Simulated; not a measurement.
## A failed many-body run on Bi3O4Cl (C2/c)

A first try at the G0W0 gap of Bi3O4Cl (C2/c), what the program said, and an input that works.

Method: G0W0 on LDA, plane waves, PAW.

## Step 1: Set-up

Symmetry: C2/c, No. 15, monoclinic system. Conventional cell: a = 19.281 Å, b = 5.648 Å, c = 5.695 Å, α = 90.00°, β = 105.65°, γ = 90.00°. Nearest to Bi lie 4 O at 2.19 to 2.37 Å. Bi has 3 O at 2.10 to 2.13 Å and 1 Cl at 3.22 Å nearest. Cl has 4 Bi at 3.22 to 3.31 Å nearest. Nearest to O lie 2 Bi at 2.10 to 2.13 Å. Nearest to O lie 3 Bi at 2.10 to 2.37 Å. Farther neighbours and most contacts between anions are not listed.

The cell and positions come from the Crystallography Open Database and are kept as given unless a step says otherwise. Spin-orbit coupling is left out unless a step names it. The default PAW set here is soft_2. Its files were made with PBE.

## Step 2: First try

Contents of input.yaml:

```yaml
crystal:
  lattice:
    - [9.6406818171, -2.8238, 0.0]
    - [9.6406818171, 2.8238, 0.0]
    - [-1.5365156966, 0.0, 5.484222887]
  atoms:
    - { symbol: Bi, position: [0.2925, 0.7075, 0.75] }
    - { symbol: Bi, position: [0.7075, 0.2925, 0.25] }
    - { symbol: Bi, position: [0.93879, 0.35443, 0.9332] }
    - { symbol: Bi, position: [0.64557, 0.06121, 0.5668] }
    - { symbol: Bi, position: [0.06121, 0.64557, 0.0668] }
    - { symbol: Bi, position: [0.35443, 0.93879, 0.4332] }
    - { symbol: Cl, position: [0.0, 0.5, 0.5] }
    - { symbol: Cl, position: [0.5, 0.0, 0.0] }
    - { symbol: O, position: [0.055, 0.1312, 0.6074] }
    - { symbol: O, position: [0.8688, 0.945, 0.8926] }
    - { symbol: O, position: [0.945, 0.8688, 0.3926] }
    - { symbol: O, position: [0.1312, 0.055, 0.1074] }
    - { symbol: O, position: [0.4988, 0.6314, 0.4794] }
    - { symbol: O, position: [0.3686, 0.5012, 0.0206] }
    - { symbol: O, position: [0.5012, 0.3686, 0.5206] }
    - { symbol: O, position: [0.6314, 0.4988, 0.9794] }
kpoints:
  mp_grid: { grid: [2, 2, 2] }
hamiltonian:
  xc: lda
scf:
  occupations: { method: fixed }
gw:
  n_empty_bands: 4
  ecut_chi: 40
  qp_bands: [v4, c4]
  qp_kpoints: band_edges
  screening: { model: contour_deformation }
```

On the command line:

```bash
> dft run input.yaml --threads 3 --pin off --max-ram 92160MiB --backend cuda --events-out ev --progress --plain --runs-dir out --devices 1 --max-vram 13GiB
```

Numbers of over 12 decimals in the logs are rounded to 6 here.

Log:

```text
GPUs: using 1 of 1 available (devices: 1).
Engine: dft, x86_64-unknown-linux-gnu
Pseudopotentials: kind: paw
Pseudopotential: Bi, paw, valence charge 15, recommended cutoff 420 eV (normal), Bi.paw
Pseudopotential: Cl, paw, valence charge 7, recommended cutoff 420 eV (normal), Cl.paw
Pseudopotential: O, paw, valence charge 6, recommended cutoff 420 eV (normal), O.paw
Functional definition: SPW92
  exchange = slater_x
  correlation = pw_c
device memory: the entry about to start is reckoned to put 5.0 GiB on a device that reports 18.4 GiB free (of which the cap on the GPU budget leaves the run 13.0 GiB)
GPU FFT provider: cuFFT
GPU libraries: cuBLAS 13.8.2, cuFFT 12.4.0, cuSOLVER 12.3.4
Crystal: 16 atoms, lattice volume = 298.598 Å³
Basis set: ecut = 420 eV, 5857 PW (Γ)
Bands: 92, of which v1, the nominal top of the filled ones, is band 76 counted from 1 (75 counted from 0)
Symmetry: 4 space group operations
Space group: C2/c (ITA 15), of the structure as read, at distance tolerance 6.7e-5 Å
k-points: 6 of 8
Non-local potential: Bi, projectors of the file, l = 0: 2, l = 1: 2, l = 2: 2, l = 3: 2
Non-local potential: Cl, projectors of the file, l = 0: 2, l = 1: 2, l = 2: 2
Non-local potential: O, projectors of the file, l = 0: 2, l = 1: 2, l = 2: 1
PAW form: soft (Blöchl's): semilocal exchange-correlation on the pseudo side does not see the compensation charge
PAW frozen core: Bi, regenerated for the run's functional, and the local potential with it (the file was generated under x = pbe(κ = 0.804, μ = 0.219515), c = pbe(β = 0.066725))
PAW frozen core: Cl, regenerated for the run's functional, and the local potential with it (the file was generated under x = pbe(κ = 0.804, μ = 0.219515), c = pbe(β = 0.066725))
PAW frozen core: O, regenerated for the run's functional, and the local potential with it (the file was generated under x = pbe(κ = 0.804, μ = 0.219515), c = pbe(β = 0.066725))
PAW one-centre angular grid: Bi, 590 points (default); XC on 64 Gauss nodes
PAW one-centre angular grid: Cl, 110 points (default); XC on 64 Gauss nodes
PAW one-centre angular grid: O, 110 points (default); XC on 64 Gauss nodes
Initial density: superposition of atomic densities (neutral atoms: chi_scale 0, normalization atom), corrected by the library's trained network
Initial wavefunctions: pseudopotential atomic-orbital guess
GPU buffer pool allocated for 207360 grid points (all kernels)
GPU transforms: local potential and band sums: pruned to the plane-wave sphere, on 72×72×40
Functional: x = slater, c = lda
SCF iter   1: F=—  HF=-79044.925265 eV  |F-HF|=—  |Δ(HF+E_count)|=         —  Δρ=1.41e-2  dr2=6.08e-1  ethr=1.77e-3  ⟨swp⟩=5.0  Hψ=1776  notcnv=0  defer=80
preconditioner: auto → Resta (q_TF=auto, 2.438 Å⁻¹)  ε∞=3.4  [insulator: Δε(μ)=2.323 eV  Ē_g=17.222 eV  n_scr=62 (ndim 8)  ℏωp=26.5 eV  f_vac=0.034  ε∞_Penn≈3.4]
SCF iter   2: F=—  HF=-79044.815874 eV  |F-HF|=—  |Δ(HF+E_count)|=   1.09e-1  Δρ=6.70e-3  dr2=1.17e-1  ethr=4.00e-4  ⟨swp⟩=2.5  Hψ=909  notcnv=0  defer=83
SCF iter   3: F=—  HF=-79044.793142 eV  |F-HF|=—  |Δ(HF+E_count)|=   2.27e-2  Δρ=1.98e-3  dr2=8.88e-3  ethr=7.67e-5  ⟨swp⟩=2.0  Hψ=685  notcnv=0  defer=84
SCF iter   4: F=—  HF=-79044.790680 eV  |F-HF|=—  |Δ(HF+E_count)|=   2.46e-3  Δρ=5.04e-4  dr2=7.08e-4  ethr=5.85e-6  ⟨swp⟩=2.3  Hψ=794  notcnv=0  defer=84
SCF iter   5: F=—  HF=-79044.790625 eV  |F-HF|=—  |Δ(HF+E_count)|=   5.44e-5  Δρ=3.52e-4  dr2=3.73e-4  ethr=4.66e-7  ⟨swp⟩=2.0  Hψ=763  notcnv=0  defer=68
SCF iter   6: F=—  HF=-79044.790565 eV  |F-HF|=—  |Δ(HF+E_count)|=   5.98e-5  Δρ=7.11e-5  dr2=1.35e-5  ethr=2.45e-7  ⟨swp⟩=2.0  Hψ=672  notcnv=0  defer=60
SCF iter   7: F=—  HF=-79044.790569 eV  |F-HF|=—  |Δ(HF+E_count)|=   3.85e-6  Δρ=1.78e-5  dr2=1.06e-6  ethr=8.89e-9  ⟨swp⟩=2.2  Hψ=816  notcnv=0  defer=60
[...]
k-point 0: bands = [... 72 lower, 6.6397, 6.7635, 6.8479, 7.1240, 10.1097, 10.3092, 10.5713, 10.9102, ... 12 higher]
  k-point 1: bands = [... 72 lower, 6.7285, 6.7285, 7.0773, 7.0773, 10.4594, 10.4594, 11.2242, 11.2242, ... 12 higher]
  k-point 2: bands = [... 72 lower, 6.5707, 6.6008, 6.7044, 7.3966, 10.4831, 10.9701, 11.1859, 11.2931, ... 12 higher]
  k-point 5: bands = [... 72 lower, 6.7856, 6.7856, 7.0281, 7.0281, 10.8557, 10.8557, 11.2603, 11.2603, ... 12 higher]
--- G₀W₀: contour deformation, 5 samples at zero and on the imaginary axis and 1 off it, 8 q-points, 4 empty bands' worth ---
  eigenvalues of the whole cell's RPA ε∞ on this k-mesh (on a slab, of 1 + 4πα/V) = 3.2008, 3.4791, 3.5186; static W/v taken at q = 0 is 0.288667
  gw.qp_kpoints: band_edges: 6 of 6 stored k-points solved, in 1 pass; an edge of the gap read off the rows below is read off those points alone
  `?` marks the rows in doubt; gw_qp.tsv's column doubts and the gw_qp event give each row's grounds
    ik  band        ε_KS         Σx   Σc(E_QP)       V_xc       Z   E_QP_lin       E_QP  E_QP is
     0    73      6.6397   -25.2755     3.9230   -20.2661  0.7000     5.4935     5.5534  root
     0    74      6.7635   -23.2825     3.2231   -19.4205  0.7267     6.1078     6.1245  root
     0    75      6.8479   -23.2790     2.8794   -19.8308  0.7504     6.2677     6.2792  root
     0    76      7.1240   -23.8370     3.0702   -20.2136  0.7415     6.5593     6.5708  root
     0    77     10.1097    -9.8750    -1.7621   -14.2267  0.8398    12.8947    12.6994  root ?
     0    78     10.3092    -9.7639    -1.6770   -14.1215  0.8473    13.1960    12.9898  root ?
     0    79     10.5713   -11.2250    -1.6814   -15.6581  0.8418    13.5581    13.3230  root ?
     0    80     10.9102   -10.4838    -1.6976   -15.0139  0.8511    13.9589    13.7428  root ?
     1    73      6.7285   -23.9028     3.3249   -19.7964  0.7264     5.9210     5.9469  root
     1    74      6.7285   -23.9028     3.3249   -19.7964  0.7264     5.9210     5.9469  root
     1    75      7.0773   -23.8437     3.0240   -20.3290  0.7437     6.5779     6.5866  root
     1    76      7.0773   -23.8437     3.0240   -20.3290  0.7437     6.5779     6.5866  root
     1    77     10.4594   -10.0947    -1.8735   -14.4355  0.8308    13.1653    12.9267  root ?
     1    78     10.4594   -10.0947    -1.8735   -14.4355  0.8308    13.1653    12.9267  root ?
     1    79     11.2242   -10.3953    -1.8532   -15.0169  0.8345    14.2605    13.9927  root ?
     1    80     11.2242   -10.3953    -1.8532   -15.0169  0.8345    14.2605    13.9927  root ?
     2    73      6.5707   -22.8696     3.0540   -19.0886  0.7425     5.8230     5.8437  root
     2    74      6.6008   -22.4987     3.0194   -18.6637  0.7466     5.7591     5.7852  root
     2    75      6.7044   -24.1509     3.2918   -20.1787  0.7277     6.0048     6.0241  root
     2    76      7.3966   -24.0875     2.9881   -20.6957  0.7456     6.9872     6.9929  root
     2    77     10.4831    -9.5585    -1.8660   -14.0065  0.8348    13.2798    13.0652  root ?
     2    78     10.9701   -10.3628    -1.8285   -14.8159  0.8313    13.8322    13.5947  root ?
     2    79     11.1859   -10.5993    -1.8949   -15.2396  0.8330    14.1927    13.9313  root ?
     2    80     11.2931   -10.2452    -1.9070   -14.8890  0.8305    14.3036    14.0299  root ?
     3    73      6.6233   -22.1961     2.8213   -18.7224  0.7559     5.9554     5.9710  root
     3    74      6.9586   -22.8335     2.8013   -19.4451  0.7614     6.3599     6.3715  root
[...]
3    77     10.3937   -10.5205    -1.7907   -14.6389  0.8201    12.9104    12.7214  root ?
     3    78     10.4244   -10.5725    -1.7482   -14.6960  0.8231    13.0047    12.7996  root ?
[...]
4    76      7.3645   -23.3496     2.6998   -20.3239  0.7596     7.0355     7.0387  root
[...]
4    80     11.1502   -10.9593    -1.8677   -15.5466  0.8371    14.1062    13.8698  root ?
     5    73      6.7856   -23.1965     3.1185   -19.2879  0.7413     5.9710     5.9956  root
     5    74      6.7856   -23.1965     3.1185   -19.2879  0.7413     5.9710     5.9956  root
     5    75      7.0281   -23.8699     3.0646   -20.3149  0.7392     6.5289     6.5378  root
     5    76      7.0281   -23.8699     3.0646   -20.3149  0.7392     6.5289     6.5378  root
     5    77     10.8557    -9.8357    -1.8718   -14.2986  0.8301    13.6798    13.4468  root ?
     5    78     10.8557    -9.8357    -1.8718   -14.2986  0.8301    13.6798    13.4468  root ?
     5    79     11.2603   -10.6484    -2.0134   -15.3441  0.8233    14.2185    13.9426  root ?
     5    80     11.2603   -10.6484    -2.0134   -15.3441  0.8233    14.2185    13.9426  root ?
[key lines of the parts left out:]
SCF converged after 8 iterations
Free energy (F): -79044.790570 eV
Fermi energy:    7.396617 eV
```

It took 9.6 s on 1 × NVIDIA H100 80GB HBM3 (shared by 6 runs) with 3 threads of AMD EPYC 7R13 (Zen 3), shared host; peak memory 1.1 GiB; 11 s of CPU time.

**What went wrong?**

The run ended normally, though the input holds a fault or crude settings.

The fault: four empty bands in G0W0. The sums over empty states are cut off almost at the gap, so screening and correlation are far from complete.

It printed a gap of 5.51 eV, which is an artefact of the settings.

## Step 3: A better input

G0W0 replaces the xc potential by the self-energy, built once from these orbitals. Only a window of levels is corrected, while the sums run over the empty bands that the input names.

input.yaml: that of step 2 with these lines changed.

```diff
@@ -23,3 +23,3 @@
 kpoints:
-  mp_grid: { grid: [2, 2, 2] }
+  mp_grid: { grid: [4, 4, 4] }
 hamiltonian:
@@ -29,4 +29,4 @@
 gw:
-  n_empty_bands: 4
-  ecut_chi: 40
+  n_empty_bands: 467
+  ecut_chi: 78
   qp_bands: [v4, c4]
```

Log:

```text
GPUs: using 1 of 1 available (devices: 1).
[...]
GPU FFT provider: cuFFT
GPU libraries: cuBLAS 13.8.2, cuFFT 12.4.0, cuSOLVER 12.3.4
Crystal: 16 atoms, lattice volume = 298.598 Å³
Basis set: ecut = 420 eV, 5857 PW (Γ)
Bands: 92, of which v1, the nominal top of the filled ones, is band 76 counted from 1 (75 counted from 0)
[... 1 set-up line as in the run before ...]
[...]
k-points: 24 of 64
[...]
GPU buffer pool allocated for 207360 grid points (all kernels)
[...]
SCF iter   1: F=—  HF=-79045.018776 eV  |F-HF|=—  |Δ(HF+E_count)|=         —  Δρ=1.42e-2  dr2=6.17e-1  ethr=1.77e-3  ⟨swp⟩=5.0  Hψ=7217  notcnv=0  defer=322
[...]
SCF iter   8: F=-79044.878331 eV  HF=-79044.878331 eV  |F-HF|=8.37e-9  |Δ(HF+E_count)|=   4.49e-7  Δρ=2.75e-6  dr2=2.79e-8  ethr=6.58e-11  ⟨swp⟩=9.0  Hψ=10221  notcnv=0
SCF 1 converged in 8 iterations: F = -79044.878331 eV  dr2 = 2.79e-8
[...]
0    73      6.6346   -25.2168     4.8018   -20.2782  0.7258     6.4975     6.4978  root
     0    74      6.7635   -23.2182     3.7205   -19.4047  0.7453     6.6704     6.6706  root
     0    75      6.8433   -23.2576     3.3115   -19.8560  0.7513     6.7530     6.7532  root
     0    76      7.1283   -23.7784     3.5231   -20.2165  0.7507     7.0894     7.0894  root
     0    77     10.1107    -9.9574    -3.3480   -14.2304  0.8104    11.0447    11.0357  root
     0    78     10.3092    -9.8519    -3.3561   -14.1227  0.8088    11.2330    11.2239  root
     0    79     10.5710   -11.3398    -3.2684   -15.6623  0.8036    11.6371    11.6251  root
     0    80     10.9148   -10.5910    -3.4572   -15.0121  0.8089    11.8894    11.8787  root
[...]
23    77     10.8550    -9.9244    -3.4228   -14.3001  0.8002    11.8191    11.8079  root
    23    78     10.8550    -9.9244    -3.4228   -14.3001  0.8002    11.8191    11.8079  root
    23    79     11.2589   -10.7097    -3.5746   -15.3396  0.7944    12.3297    12.3141  root
    23    80     11.2589   -10.7097    -3.5746   -15.3396  0.7944    12.3297    12.3141  root
[key lines of the parts left out:]
SCF converged after 8 iterations
Free energy (F): -79044.878331 eV
Fermi energy:    7.401679 eV
```

Wall time 5.3 min (1 × NVIDIA H100 80GB HBM3 (shared by 6 runs) with 3 threads); peak memory 3.6 GiB.

This step gave:

```
bands summed                                 : 543
RPA ε∞ on this mesh (eigenvalues)            : 5.364, 5.398, 5.588
plane waves in the screening matrix          : 461
q-points in the mesh                         : 64
G0W0 gap on the mesh                         : 3.339 eV
k of the valence top                         : 0, -0.5, 0
k of the conduction bottom                   : -0.5, -0.5, 0
starting gap on the mesh                     : 2.476 eV
Z at the valence top                         : 0.7519
Z at the conduction bottom                   : 0.8157
least direct G0W0 gap on the computed points : 3.401 eV
```

The gap on the mesh goes from 2.48 eV to 3.34 eV, a correction of +0.86 eV. Between the two edge states, bare exchange in place of the xc potential would open the gap by 7.58 eV, and correlation takes back 6.71 eV.

## Step 4: Results

```json
{
 "first try": "converged after 9.6 s",
 "better run": "G0W0 gap on the mesh 3.34 eV (4×4×4 mesh, 467 empty bands, screening to 78 eV)"
}
```

What this shows: The second run differs in: mesh, empty bands and screening cutoff (eV). Bands and cutoff are finite, so the gap is not at the basis limit. The miss can reach some tenths of an eV and take either sign; the mesh is an error of its own. Where an edge is built on 6p states of lead, bismuth or thallium, scalar-relativistic gaps usually stand too wide, by a few tenths to over one eV. The many-body steps are scalar-relativistic: spin-orbit coupling is not in them.

[Paths, hosts, dates, memory and timing lines, banners, echoed tables and standing remarks are left out of the program output.]

[Logs are printed without paths, hosts, clocks, repeated set-up lines and the standing remarks that a program may print on its own settings, such as how far it seeks lower states.]

[Runs of the session that timed out or met a known fault of the program may be left out.]

[Cells called generated may have been cut or substituted from an entry of the Crystallography Open Database or the Materials Project.]

[Hosts, paths, dates, database ids (printed as entryN), source tags and the programs' standing remarks are cut or masked in the printed files.]
